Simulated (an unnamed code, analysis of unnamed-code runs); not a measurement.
# LaNbO4 (C2/c): the host for defect calculations, part 2 of 3

Aim: the runs on the perfect crystal LaNbO4 (C2/c) that a defect calculation needs first.

unnamed code; plane-wave PAW DFT, LDA; single point of the host's primitive cell on a dense mesh (the session's first sound run).

So far: The starting structure; Primitive cell on a dense mesh; Self-consistent run.

## 4. Defect free supercell relaxed from its symmetric sites

This cell, the one that will hold the defects, is built from the relaxed host. Its coarser k-points can move the atoms a little, so it is relaxed from the symmetric sites, as the reference for the test of stability.

This step: plane-wave PAW DFT, LDA; relaxation of the defect-free supercell from its symmetric sites (unnamed code).

pristine.symmetric/input.yaml reads:

```yaml
crystal:
  lattice:
    - [7.157647041, 0.0, 0.0693029407]
    - [0.0, 11.2667531618, 0.0]
    - [-6.5993718676, 0.0, 7.7802318486]
  atoms:
    - { symbol: La, position: [0.0, 0.3685484055, 0.375] }
    - { symbol: La, position: [0.5, 0.8685484055, 0.375] }
    - { symbol: La, position: [0.0, 0.6314515945, 0.125] }
    - { symbol: La, position: [0.5, 0.1314515945, 0.125] }
    - { symbol: Nb, position: [0.0, 0.9018734666, 0.375] }
    - { symbol: Nb, position: [0.5, 0.4018734666, 0.375] }
    - { symbol: Nb, position: [0.0, 0.0981265334, 0.125] }
    - { symbol: Nb, position: [0.5, 0.5981265334, 0.125] }
    - { symbol: O, position: [0.2679890172, 0.4695212756, 0.1509928496] }
    - { symbol: O, position: [0.7679890172, 0.9695212756, 0.1509928496] }
    - { symbol: O, position: [0.2320109828, 0.9695212756, 0.0990071504] }
    - { symbol: O, position: [0.7320109828, 0.4695212756, 0.0990071504] }
    - { symbol: O, position: [0.2320109828, 0.0304787244, 0.3490071505] }
    - { symbol: O, position: [0.7320109828, 0.5304787244, 0.3490071505] }
    - { symbol: O, position: [0.2679890172, 0.5304787244, 0.4009928495] }
    - { symbol: O, position: [0.7679890172, 0.0304787244, 0.4009928495] }
    - { symbol: O, position: [0.3506996332, 0.2944414864, 0.419007079] }
    - { symbol: O, position: [0.8506996332, 0.7944414864, 0.419007079] }
    - { symbol: O, position: [0.1493003668, 0.7944414864, 0.330992921] }
    - { symbol: O, position: [0.6493003668, 0.2944414864, 0.330992921] }
    - { symbol: O, position: [0.1493003668, 0.2055585136, 0.080992921] }
    - { symbol: O, position: [0.6493003668, 0.7055585136, 0.080992921] }
    - { symbol: O, position: [0.3506996332, 0.7055585136, 0.169007079] }
    - { symbol: O, position: [0.8506996332, 0.2055585136, 0.169007079] }
    - { symbol: La, position: [0.0, 0.3685484055, 0.875] }
    - { symbol: La, position: [0.5, 0.8685484055, 0.875] }
    - { symbol: La, position: [0.0, 0.6314515945, 0.625] }
    - { symbol: La, position: [0.5, 0.1314515945, 0.625] }
    - { symbol: Nb, position: [0.0, 0.9018734666, 0.875] }
    - { symbol: Nb, position: [0.5, 0.4018734666, 0.875] }
    - { symbol: Nb, position: [0.0, 0.0981265334, 0.625] }
    - { symbol: Nb, position: [0.5, 0.5981265334, 0.625] }
    - { symbol: O, position: [0.2679890172, 0.4695212756, 0.6509928496] }
    - { symbol: O, position: [0.7679890172, 0.9695212756, 0.6509928496] }
    - { symbol: O, position: [0.2320109828, 0.9695212756, 0.5990071504] }
    - { symbol: O, position: [0.7320109828, 0.4695212756, 0.5990071504] }
    - { symbol: O, position: [0.2320109828, 0.0304787244, 0.8490071505] }
    - { symbol: O, position: [0.7320109828, 0.5304787244, 0.8490071505] }
    - { symbol: O, position: [0.2679890172, 0.5304787244, 0.9009928496] }
    - { symbol: O, position: [0.7679890172, 0.0304787244, 0.9009928496] }
    - { symbol: O, position: [0.3506996332, 0.2944414864, 0.919007079] }
    - { symbol: O, position: [0.8506996332, 0.7944414864, 0.919007079] }
    - { symbol: O, position: [0.1493003668, 0.7944414864, 0.830992921] }
    - { symbol: O, position: [0.6493003668, 0.2944414864, 0.830992921] }
    - { symbol: O, position: [0.1493003668, 0.2055585136, 0.580992921] }
    - { symbol: O, position: [0.6493003668, 0.7055585136, 0.580992921] }
    - { symbol: O, position: [0.3506996332, 0.7055585136, 0.669007079] }
    - { symbol: O, position: [0.8506996332, 0.2055585136, 0.669007079] }
basis:
  ecutwfc: 520
  xc_grid: 2
hamiltonian:
  xc: lda
kpoints:
  mp_grid: { grid: [1, 1, 1] }
scf:
  occupations: { method: fermi_dirac, width: 0.01 }
  max_iter: 80
output:
  forces: true
relax:
  f_tol: 0.01
  max_steps: 60
  escape_saddle: false
checkpoint:
  write: "../pristine.symmetric.run"
  compress: false
  write_wavefunctions: false
  write_every: 100000
```

The run is started by

```console
$ dft run input.yaml --threads 4 --pin off --max-ram 7536MiB --backend cpu --events-out ev --progress --plain --runs-dir out
```

Numbers of over 12 decimals in the logs are rounded to 6 here.

The log of the run:

```text
[... repeated set-up lines and file paths are left out, and long positions are rounded to six places ...]
[...]
Crystal: 48 atoms, lattice volume = 632.578 Å³
Basis set: ecut = 520 eV, 17039 PW (Γ), exchange–correlation on 108×180×160 points (8 copies of the dense FFT grid, shifted against one another)
Bands: 240, of which v1, the nominal top of the filled ones, is band 192 counted from 1 (191 counted from 0)
Symmetry: 16 space group operations
[...]
k-points: 1
[...]
SCF iter   1: F=—  HF=-101990.891539 eV  |F-HF|=—  |Δ(HF+E_count)|=         —  Δρ=1.57e-2  dr2=1.37e0  ethr=1.77e-3  ⟨swp⟩=7.0  Hψ=965  notcnv=0  defer=13
[...]
SCF iter   7: F=-101990.564464 eV  HF=-101990.564463 eV  |F-HF|=6.60e-7  |Δ(HF+E_count)|=   7.63e-6  Δρ=1.66e-5  dr2=2.11e-6  ethr=6.51e-10  ⟨swp⟩=3.0  Hψ=879  notcnv=0
SCF 1 converged in 7 iterations: F = -101990.564464 eV  dr2 = 2.11e-6
[...]
relax step   1: F+E_penalty+E_count = -101990.56446361 eV  Δ(F+E_penalty+E_count) = +0.000e0 eV  max|allowed force component| = 2.848e-1 eV/Å  Δτ_max = 0.0000 Å  (7 SCF iters, dr2 threshold 2.50e-6 eV, accepted)
[... the SCF cycles and remarks between the steps are left out from here to the last step ...]
relax step   2: F+E_penalty+E_count = -101990.67420088 eV  Δ(F+E_penalty+E_count) = -1.097e-1 eV  max|allowed force component| = 2.705e-1 eV/Å  Δτ_max = 0.0525 Å  (7 SCF iters, dr2 threshold 5.07e-6 eV, accepted)
relax step   3: F+E_penalty+E_count = -101990.71898315 eV  Δ(F+E_penalty+E_count) = -4.478e-2 eV  max|allowed force component| = 1.088e-1 eV/Å  Δτ_max = 0.0201 Å  (6 SCF iters, dr2 threshold 4.57e-6 eV, accepted)
relax step   4: F+E_penalty+E_count = -101990.72158539 eV  Δ(F+E_penalty+E_count) = -2.602e-3 eV  max|allowed force component| = 4.865e-2 eV/Å  Δτ_max = 0.0029 Å  (5 SCF iters, dr2 threshold 1.92e-6 eV, accepted)
relax step   5: F+E_penalty+E_count = -101990.72331968 eV  Δ(F+E_penalty+E_count) = -1.734e-3 eV  max|allowed force component| = 1.284e-2 eV/Å  Δτ_max = 0.0041 Å  (7 SCF iters, dr2 threshold 3.83e-7 eV, accepted)
relax step   6: F+E_penalty+E_count = -101990.72375372 eV  Δ(F+E_penalty+E_count) = -4.340e-4 eV  max|allowed force component| = 2.908e-2 eV/Å  Δτ_max = 0.0033 Å  (7 SCF iters, accepted)
relax step   7: F+E_penalty+E_count = -101990.72405167 eV  Δ(F+E_penalty+E_count) = -2.980e-4 eV  max|allowed force component| = 1.043e-2 eV/Å  Δτ_max = 0.0020 Å  (6 SCF iters, accepted)
SCF iter   1: F=—  HF=-101990.723555 eV  |F-HF|=—  |Δ(HF+E_count)|=         —  Δρ=4.27e-5  dr2=1.45e-5  ethr=3.95e-8  ⟨swp⟩=2.0  Hψ=436  notcnv=0  defer=42
[...]
SCF iter   4: F=-101990.724073 eV  HF=-101990.724073 eV  |F-HF|=3.95e-8  |Δ(HF+E_count)|=   1.23e-7  Δρ=3.65e-6  dr2=6.85e-8  ethr=2.60e-11  ⟨swp⟩=2.0  Hψ=785  notcnv=0
SCF 8 converged in 4 iterations: F = -101990.724073 eV  dr2 = 6.85e-8
relax step   8: F+E_penalty+E_count = -101990.72407295 eV  Δ(F+E_penalty+E_count) = -2.128e-5 eV  max|allowed force component| = 1.541e-3 eV/Å  Δτ_max = 0.0003 Å  (4 SCF iters, accepted)
SCF converged after 4 iterations
Free energy (F): -101990.724073 eV
[...]
Internal energy: -101990.724073 eV  (E = F + TS)
E sigma→0 (E₀):  -101990.724073 eV
Fermi energy:    11.149135 eV
[...]
--- Forces (eV/Å), atoms counted from 1 ---
  atom   1  La    -0.00000000    -0.00010956    -0.00000000
  atom   2  La    -0.00000000    -0.00010956    -0.00000000
  atom   3  La     0.00000000     0.00010956     0.00000000
  atom   4  La     0.00000000     0.00010956     0.00000000
  atom   5  Nb     0.00000000     0.00020720     0.00000000
  atom   6  Nb     0.00000000     0.00020720     0.00000000
  atom   7  Nb    -0.00000000    -0.00020720    -0.00000000
  atom   8  Nb    -0.00000000    -0.00020720    -0.00000000
  atom   9  O      0.00075021    -0.00085556     0.00154128
  atom  10  O      0.00075021    -0.00085556     0.00154128
  atom  11  O     -0.00075021    -0.00085556    -0.00154128
  atom  12  O     -0.00075021    -0.00085556    -0.00154128
  atom  13  O     -0.00075021     0.00085556    -0.00154128
  atom  14  O     -0.00075021     0.00085556    -0.00154128
  atom  15  O      0.00075021     0.00085556     0.00154128
  atom  16  O      0.00075021     0.00085556     0.00154128
  atom  17  O      0.00135453     0.00037638    -0.00061980
  atom  18  O      0.00135453     0.00037638    -0.00061980
  atom  19  O     -0.00135453     0.00037638     0.00061980
  atom  20  O     -0.00135453     0.00037638     0.00061980
  atom  21  O     -0.00135453    -0.00037638     0.00061980
  atom  22  O     -0.00135453    -0.00037638     0.00061980
  atom  23  O      0.00135453    -0.00037638    -0.00061980
  atom  24  O      0.00135453    -0.00037638    -0.00061980
  atom  25  La    -0.00000000    -0.00010956    -0.00000000
  atom  26  La    -0.00000000    -0.00010956    -0.00000000
  atom  27  La     0.00000000     0.00010956     0.00000000
  atom  28  La     0.00000000     0.00010956     0.00000000
  atom  29  Nb     0.00000000     0.00020720     0.00000000
  atom  30  Nb     0.00000000     0.00020720     0.00000000
  atom  31  Nb    -0.00000000    -0.00020720    -0.00000000
  atom  32  Nb    -0.00000000    -0.00020720    -0.00000000
  atom  33  O      0.00075021    -0.00085556     0.00154128
  atom  34  O      0.00075021    -0.00085556     0.00154128
  atom  35  O     -0.00075021    -0.00085556    -0.00154128
  atom  36  O     -0.00075021    -0.00085556    -0.00154128
  atom  37  O     -0.00075021     0.00085556    -0.00154128
  atom  38  O     -0.00075021     0.00085556    -0.00154128
  atom  39  O      0.00075021     0.00085556     0.00154128
  atom  40  O      0.00075021     0.00085556     0.00154128
  atom  41  O      0.00135453     0.00037638    -0.00061980
  atom  42  O      0.00135453     0.00037638    -0.00061980
  atom  43  O     -0.00135453     0.00037638     0.00061980
  atom  44  O     -0.00135453     0.00037638     0.00061980
  atom  45  O     -0.00135453    -0.00037638     0.00061980
  atom  46  O     -0.00135453    -0.00037638     0.00061980
  atom  47  O      0.00135453    -0.00037638    -0.00061980
  atom  48  O      0.00135453    -0.00037638    -0.00061980
  max |Σ_I F_I| component: 2.28e-18 eV/Å
--- Relaxed structure (8 steps of the walk, 8 accepted, 0 SCFs on fresh bases) ---
  F+E_penalty+E_count = -101990.72407295 eV   max|allowed force component| = 1.541e-3 eV/Å
  atoms:
    - { symbol: La, position: [-5.551115123125783e-17, 0.370394, 0.375] }
    - { symbol: La, position: [0.5, 0.870394, 0.375000] }
    - { symbol: La, position: [0.0, 0.629606, 0.125] }
    - { symbol: La, position: [0.500000, 0.129606, 0.125] }
    - { symbol: Nb, position: [-5.551115123125783e-17, 0.900778, 0.375] }
    - { symbol: Nb, position: [0.5, 0.400778, 0.375000] }
    - { symbol: Nb, position: [0.0, 0.099222, 0.125] }
    - { symbol: Nb, position: [0.500000, 0.599222, 0.125] }
    - { symbol: O, position: [0.266427, 0.466682, 0.151154] }
    - { symbol: O, position: [0.766427, 0.966682, 0.151154] }
    - { symbol: O, position: [0.233573, 0.966682, 0.098846] }
    - { symbol: O, position: [0.733573, 0.466682, 0.098846] }
    - { symbol: O, position: [0.233573, 0.033318, 0.348846] }
    - { symbol: O, position: [0.733573, 0.533318, 0.348846] }
    - { symbol: O, position: [0.266427, 0.533318, 0.401154] }
    - { symbol: O, position: [0.766427, 0.033318, 0.401154] }
    - { symbol: O, position: [0.357018, 0.294540, 0.424716] }
    - { symbol: O, position: [0.857018, 0.794540, 0.424716] }
    - { symbol: O, position: [0.142982, 0.794540, 0.325284] }
    - { symbol: O, position: [0.642982, 0.294540, 0.325284] }
    - { symbol: O, position: [0.142982, 0.205460, 0.075284] }
    - { symbol: O, position: [0.642982, 0.705460, 0.075284] }
    - { symbol: O, position: [0.357018, 0.705460, 0.174716] }
    - { symbol: O, position: [0.857018, 0.205460, 0.174716] }
    - { symbol: La, position: [1.1102230246251565e-16, 0.370394, 0.875000] }
    - { symbol: La, position: [0.5, 0.870394, 0.875000] }
    - { symbol: La, position: [-1.1102230246251565e-16, 0.629606, 0.625] }
    - { symbol: La, position: [0.500000, 0.129606, 0.625] }
    - { symbol: Nb, position: [1.1102230246251565e-16, 0.900778, 0.875000] }
    - { symbol: Nb, position: [0.5, 0.400778, 0.875000] }
    - { symbol: Nb, position: [-1.1102230246251565e-16, 0.099222, 0.625] }
    - { symbol: Nb, position: [0.500000, 0.599222, 0.625] }
    - { symbol: O, position: [0.266427, 0.466682, 0.651154] }
    - { symbol: O, position: [0.766427, 0.966682, 0.651154] }
    - { symbol: O, position: [0.233573, 0.966682, 0.598846] }
    - { symbol: O, position: [0.733573, 0.466682, 0.598846] }
    - { symbol: O, position: [0.233573, 0.033318, 0.848846] }
    - { symbol: O, position: [0.733573, 0.533318, 0.848846] }
    - { symbol: O, position: [0.266427, 0.533318, 0.901154] }
    - { symbol: O, position: [0.766427, 0.033318, 0.901154] }
    - { symbol: O, position: [0.357018, 0.294540, 0.924716] }
    - { symbol: O, position: [0.857018, 0.794540, 0.924716] }
    - { symbol: O, position: [0.142982, 0.794540, 0.825284] }
    - { symbol: O, position: [0.642982, 0.294540, 0.825284] }
    - { symbol: O, position: [0.142982, 0.205460, 0.575284] }
    - { symbol: O, position: [0.642982, 0.705460, 0.575284] }
    - { symbol: O, position: [0.357018, 0.705460, 0.674716] }
    - { symbol: O, position: [0.857018, 0.205460, 0.674716] }
```

Elapsed: 31 s, on 4 threads of AMD EPYC 7R43, shared host; peak memory 1.1 GiB.

Step by step:

```
step  energy less that of the first step (eV)  largest force component (eV/Å)
   1                                   0.0000                          0.2848
   2                                  -0.1097                          0.2705
   3                                  -0.1545                          0.1088
   4                                  -0.1571                          0.0486
   5                                  -0.1589                          0.0128
   6                                  -0.1593                          0.0291
   7                                  -0.1596                          0.0104
   8                                  -0.1596                          0.0015
```

Forces are held to the 16 operations that the run works with; a distortion that breaks them can't arise in this run.

The atoms that moved most (Å):

```
atom      dx      dy      dz  length
 O19  -0.008   0.001  -0.045   0.045
 O20  -0.008   0.001  -0.045   0.045
 O17   0.008   0.001   0.045   0.045
 O18   0.008   0.001   0.045   0.045
 O21  -0.008  -0.001  -0.045   0.045
 O47   0.008  -0.001   0.045   0.045
 O22  -0.008  -0.001  -0.045   0.045
 O42   0.008   0.001   0.045   0.045
```

The relaxation ends 3.3 meV an atom lower, with a largest force component of 0.0015 eV/Å.

[end of part 2 of 3]

[Logs are printed without paths, hosts, clocks, repeated set-up lines and the standing remarks that a program may print on its own settings, such as how far it seeks lower states.]

[Hosts, paths, dates, database ids (printed as entryN), source tags and the programs' standing remarks are cut or masked in the printed files.]

[Runs of the host that timed out are not shown.]

[For some hosts the program warned that the k-mesh of the response run may be too coarse for force constants and the static dielectric constant; such warnings are not always shown.]
